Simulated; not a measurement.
# The hydrogen interstitial H_i (bond centre, by O) in Na2WO4 (Fd-3m) at charge +1, part 2 of 2

How does the lattice of Na2WO4 (Fd-3m) respond to H_i (bond centre, by O) at charge +1, and which states lie at the filling edge? The model is a cell of 56 host atoms with 1 H put in.

Plane-wave PAW DFT, r2SCAN; relaxation and single points of a defect supercell at fixed charge in a uniform background.

So far: Set-up; Geometry, r2SCAN.

### 3. Levels and charges at this geometry

Level of this step: plane-wave PAW DFT, r2SCAN; single point of a charged defect supercell on the structure relaxed with r2SCAN.

This run also reports how far each state near the gap is spread.

Contents of qp1.point/input.yaml:

```yaml
crystal:
  checkpoint: "../qp1.relax_smeared.run"
  host: checkpoint
total_charge: 1
basis:
  ecutwfc: 500
  xc_grid: 2
hamiltonian:
  xc: r2scan
kpoints:
  mp_grid: { grid: [1, 1, 1] }
scf:
  occupations: { method: fermi_dirac, width: 0.01 }
  max_iter: 80
output:
  forces: true
  eigenvalues: true
  charged_corrections:
    epsilon: 2.87
    static_epsilon: 6.09
    defect_position: [0.442943, 0.442943, 0.442943]
  eigenstates: { localisation: true }
  populations: true
  band_densities: [{ bands: [v1, v1] }, { bands: [c1, c1] }]
  write_density: true
  write_potential: true
  volumetric_format: npy
checkpoint:
  read: "../qp1.relax_smeared.run"
  write: "../qp1.point.run"
  compress: false
  write_wavefunctions: false
  write_every: 100000
```

Command:

```sh
dft run input.yaml --threads 4 --pin off --max-ram 7536MiB --backend cpu --events-out ev --progress --plain --runs-dir out
```

Numbers of over 12 decimals in the logs are rounded to 6 here.

Log:

```text
[...]
crystal.checkpoint: the structure is that of <dir>, a `relax` run, at its step 17: its result, under r2scan at a charge of 1 e; 57 atoms read, 0 with a starting moment; crystal.structure_sha256 for this input is
[...]
Crystal: 57 atoms, lattice volume = 750.778 Å³
Basis set: ecut = 500 eV, 19093 PW (Γ), exchange–correlation on 144×144×144 points (8 copies of the dense FFT grid, shifted against one another)
Bands: 281, of which v1, the nominal top of the filled ones, is band 224 counted from 1 (223 counted from 0)
Symmetry: 1 space group operations
[...]
k-points: 1
[...]
Stability of the state it starts from, as read at its close in the unpolarized treatment: not read negative (Ritz values of 1 − χ₀K, real part plus size of imaginary part, from 1.1 to 1.4, by its mixing steps under no symmetry)
[...]
SCF iter   1: F=—  HF=-125260.877570 eV  |F-HF|=—  |Δ(HF+E_count)|=         —  Δρ=1.19e-6  dr2=1.17e-8  dr2_τ=4.51e-9  ethr=8.24e-12  ⟨swp⟩=4.0  Hψ=689  notcnv=0
[...]
SCF iter   2: F=-125260.877570 eV  HF=-125260.877570 eV  |F-HF|=1.30e-9  |Δ(HF+E_count)|=  9.02e-10  Δρ=5.51e-7  dr2=3.05e-9  dr2_τ=7.48e-10  ethr=2.60e-12  ⟨swp⟩=9.0  Hψ=1486  notcnv=0
SCF 1 converged in 2 iterations: F = -125260.877570 eV  dr2 = 3.05e-9
[...]
SCF converged after 2 iterations
Free energy (F): -125260.877570 eV
[...]
Internal energy: -125260.877570 eV  (E = F + TS)
E sigma→0 (E₀):  -125260.877570 eV
Fermi energy:    6.488124 eV
[...]
--- Forces (eV/Å), atoms counted from 1 ---
  atom   1  Na     0.00035341     0.00022073     0.00033190
  atom   2  Na    -0.00009149     0.00008775     0.00011871
  [... 6 atoms left out ...]
  atom   9  Na    -0.00021384    -0.00006592    -0.00000055
  [... 14 atoms left out ...]
  atom  24  W      0.00025118    -0.00038487     0.00015570
  atom  25  O      0.00168747    -0.00041668    -0.00113251
  atom  26  O      0.00000063     0.00015983     0.00034748
  [... 15 atoms left out ...]
  atom  42  O     -0.00031609     0.00056966     0.00109656
  [... 4 atoms left out ...]
  atom  47  O      0.00053957     0.00100375     0.00040314
  [... 4 atoms left out ...]
  atom  52  O      0.00077906     0.00057448    -0.00054118
  atom  53  O      0.00082980     0.00346664    -0.00127214
  [... 3 atoms left out ...]
  atom  57  H     -0.00058433    -0.00458400    -0.00018172
  max |Σ_I F_I| component: 4.24e-3 eV/Å
--- Charged-cell corrections in eV (Makov–Payne, q = +1.000 e, ε = 2.870 of the electrons, 6.090 with the ions) ---
[...]
E_corr1          = +0.783143  (monopole, q²α_M/2εL)
  F Makov-Payne    = n/a  (the rows are of the electrons' constant alone; dft place-levels tells what screens the charge)
[...]
--- Band table (eV) ---
[...]
--- Löwdin populations: 57 sites ---
  site symbol       q [e]
     0     Na      8.2420
     1     Na      8.2443
  [... 6 atoms left out ...]
     8     Na      8.2416
  [... 14 atoms left out ...]
    23      W     12.1062
    24      O      6.7819
    25      O      6.7762
  [... 15 atoms left out ...]
    41      O      6.6841
  [... 4 atoms left out ...]
    46      O      6.6728
  [... 4 atoms left out ...]
    51      O      6.6840
    52      O      6.7247
  [... 3 atoms left out ...]
    56      H      0.6483
  spilling = 0.004488 (of n_electrons = 448.000000)
--- Band densities, each state counted as filled ---
  window                                       electrons  max residual (eV)  cut levels
  bands: [v1, v1]                               2.000000             2.4e-9           0
  bands: [c1, c1]                               2.000000             4.5e-5           0
```

Elapsed: 2.6 s, on 4 threads of AMD EPYC 9R45, shared host; peak memory 1.4 GiB.

States next to the filling edge at the first k-point, on the run's own zero (eigenstates.tsv). The participation number counts the atoms that a state is spread over, of 57; bands count from 0.

```csv
spin,band,energy (eV),occupation,participation,largest share on,share
both,218,4.095,2.00,17.5,O30,0.13
both,219,4.114,2.00,19.0,O40,0.12
both,220,4.138,2.00,14.3,O27,0.12
both,221,4.175,2.00,19.4,O50,0.09
both,222,4.178,2.00,16.9,O36,0.11
both,223,4.184,2.00,18.2,O32,0.08
both,224,8.786,0.00,3.2,W24,0.52
both,225,9.101,0.00,3.0,W24,0.54
both,226,9.664,0.00,6.3,W17,0.37
both,227,9.769,0.00,4.4,W17,0.44
both,228,9.885,0.00,21.1,W17,0.17
```

Under r2SCAN at the zone centre alone, the highest filled state is spread over 18 of 57 atoms, and the lowest empty one, 4.60 eV above it, is spread over 3 of 57 atoms.

Löwdin populations of the atoms near the centre, and their excess over far atoms of the same element, which can also hold differences between inequivalent host sites (the log counts sites from 0):

| atom | distance from the centre (Å) | electrons | excess |
| --- | --- | --- | --- |
| O53 | 0.91 | 6.725 | -0.045 |
| W24 | 1.01 | 12.106 | -0.034 |
| H57 | 1.59 | 0.648 | - |
| O52 | 2.25 | 6.684 | -0.085 |
| O42 | 2.30 | 6.684 | -0.085 |
| O47 | 2.32 | 6.673 | -0.097 |
| Na9 | 3.08 | 8.242 | -0.002 |
| O25 | 3.09 | 6.782 | 0.012 |

Smooth density of the highest filled band in the ab plane at fractional z = 0.443, through the centre, with atoms of O and H within 0.45 Å of it.

Ten steps, logarithmic in the rise over the least value, from '_' (0.00 × 1e-2 Å⁻³) to '@' (1.90 × 1e-2 Å⁻³), each cell a mean:
```
--....::..__..::--::..______________..==**%%%%**::
++..----::__::==++==....____________..++##@@%%++++
++..--==--..::++++--====::____....__..==**####@@%%
++..----::__::==--++##**==....::::..__..::==%%@@%%
==....::..__....::**##**--..__::::..______==####**
::........______::++++==::____......______::==++==
..::--====::..__..::--::..__________________....::
..--++****--..________________________..::::..____
__::++****--..________________....__..::::::..____
__..::--::..__________________________........____
__________________________________________________
____________________________________..::::::::____
__________________________________..::==++++==..__
________________::::______________..--**####==____
..____________..----....__________..--++**++==++--
::______________....--::____________::::--**%%##++
::________________..::..________________==##%%##++
..____________________________________..--++**++--
________________________________________..::::....
________________________________..::____..::::::..
______________________________..--::____::====--::
________..____________________..::::____::--==--..
..______________________________....______........
..____________......________________..::--++++++--
```
Columns run along a (9.1 Å), rows up along b (9.1 Å). Atoms in or near the plane, at fractional coordinates: O at (0.38, 0.37), H at (0.37, 0.29).

Smooth density of the lowest empty band in the ab plane at fractional z = 0.443, through the centre, with atoms of O and H within 0.45 Å of it.

Values in Å⁻³, 13 rows by 16 columns, each cell a mean:
```
0.00 0.00 0.00 0.00 0.00 0.00 0.00 0.00 0.00 0.00 0.00 0.00 0.00 0.00 0.00 0.00
0.00 0.00 0.00 0.00 0.00 0.00 0.00 0.00 0.00 0.00 0.00 0.00 0.00 0.00 0.00 0.00
0.00 0.00 0.00 0.00 0.00 0.00 0.00 0.00 0.00 0.00 0.00 0.00 0.00 0.00 0.00 0.00
0.00 0.00 0.00 0.00 0.00 0.00 0.00 0.00 0.00 0.01 0.02 0.01 0.00 0.00 0.00 0.00
0.00 0.00 0.00 0.00 0.00 0.00 0.00 0.01 0.01 0.06 0.09 0.01 0.00 0.00 0.00 0.00
0.00 0.00 0.00 0.00 0.00 0.01 0.03 0.09 0.08 0.02 0.02 0.00 0.00 0.00 0.00 0.00
0.00 0.00 0.00 0.00 0.00 0.00 0.06 0.45 0.36 0.01 0.00 0.00 0.00 0.00 0.00 0.00
0.00 0.00 0.00 0.00 0.00 0.00 0.01 0.02 0.02 0.00 0.00 0.00 0.00 0.00 0.00 0.00
0.00 0.00 0.00 0.00 0.00 0.02 0.03 0.00 0.01 0.00 0.00 0.00 0.00 0.00 0.00 0.00
0.00 0.00 0.00 0.00 0.01 0.02 0.03 0.00 0.00 0.00 0.00 0.00 0.00 0.00 0.00 0.00
0.00 0.00 0.00 0.00 0.00 0.00 0.00 0.00 0.00 0.00 0.00 0.00 0.00 0.00 0.00 0.00
0.00 0.00 0.00 0.00 0.00 0.00 0.00 0.00 0.00 0.00 0.00 0.00 0.00 0.00 0.00 0.00
0.00 0.00 0.00 0.00 0.00 0.00 0.00 0.00 0.00 0.00 0.00 0.00 0.00 0.00 0.00 0.00
```
Columns run along a (9.1 Å), rows up along b (9.1 Å). Atoms in or near the plane, at fractional coordinates: O at (0.38, 0.37), H at (0.37, 0.29).

Electrostatic potential energy in the ab plane at fractional z = 0.443, through the centre, with atoms of O and H within 0.45 Å of it. With pseudopotentials it is smooth inside the atoms' cores, unlike the true potential.

Ten even steps from '0' (-30 eV) to '9' (11 eV), each cell a mean:
```
0047999999999998899999730
2368999999999987789997433
7789999998899875479995247
9999999987899986679998679
9999999999999998889999999
9999999999999999999999999
9999999999999999999998899
9998999999999987899987689
9997799999888852599985468
9998899998764431499986578
9999999998620025799998889
9999999998500016899999999
9988999998620026899999999
9877899974353357999999999
9755789940047788999997899
9866789940058999999997899
9888899962489999999999999
9999999986899999999999999
9999999988899999999999999
9988999988899998899999999
8743799988889997799999988
4533799987789999999999874
0147999988889999999999740
0037999998999999999999720
```
Columns run along a (9.1 Å; values clipped at the 3rd and 97th percentile), rows up along b (9.1 Å). Atoms in or near the plane, at fractional coordinates: O at (0.38, 0.37), H at (0.37, 0.29).

From the caveats of place-levels on the r2SCAN run of this state at the zone centre alone, each cut to its opening words:

- charge +1: its only k-point is the zone centre, where a defect's energies can be off by tenths of an eV or more
- charge +1: its alignment with the host at atomic sites is doubtful: the mean over the far sites moves by +0.0801 eV from their farther parts to their nearer, more than [...]
- charge +1: its displacements don't fall off away from the defect: farther atoms stand 0.038 Å off the host's places

### 4. What came out

| Quantity | Value |
| --- | --- |
| charge | +1 |
| total moment | none, the run has no spin polarisation |
| energy gained in the first finished relaxation of this state as set up | 23.80 eV, from the start as set up |
| largest displacement from the places given at the start | 1.59 Å |
| neighbours of H57 | O 1.01, O 1.65, Na 2.14, W 2.35, W 2.62, O 2.65, Na 2.68 Å |
| highest filled state at the first k-point | spread over 18 of 57 atoms |
| lowest empty state at the first k-point | 4.60 eV above it, spread over 3 of 57 atoms |

What this shows: At charge +1 the cell relaxes by 23.80 eV from its start (a figure that depends in part on that start) in its first finished relaxation; after the last one (r2SCAN) atoms stand up to 1.59 Å from the places given at the start; at the first k-point the highest filled state is spread over 18 of 57 atoms and the lowest empty one lies 4.60 eV above it. place-levels (r2SCAN) holds charge +1 at 0 μB. The energy fell by 23.801 eV from the randomly displaced start; against the sites as typed, H57 ends farthest off, by 1.59 Å, once the mean shift is taken out. H57 ends 1.59 Å from where it was put, so the defect's name tells the start alone. Against a neutral run at the same places, place-levels reads the difference in charge as narrow (1.56 Å where it is widest against the cell, wide from 1.57 Å); the carrier so read can be that of either run. What this leaves open: sampling at the zone centre alone can move energies of charged and open-shell states by tenths of an eV or more in cells of this size; r2SCAN makes the gap too small and tends to spread out bound carriers; spin–orbit coupling, which can matter with heavy atoms, is left out.

[Logs are printed without paths, hosts, clocks, repeated set-up lines and the standing remarks that a program may print on its own settings, such as how far it seeks lower states.]

[Hosts, paths, dates, database ids (printed as entryN), source tags and the programs' standing remarks are cut or masked in the printed files.]

[A defect's name tells the site on which it was built; relaxed atoms can leave that site.]

[For some hosts the program warned that the k-mesh of the response run may be too coarse for force constants and the static dielectric constant; such warnings are not shown here.]
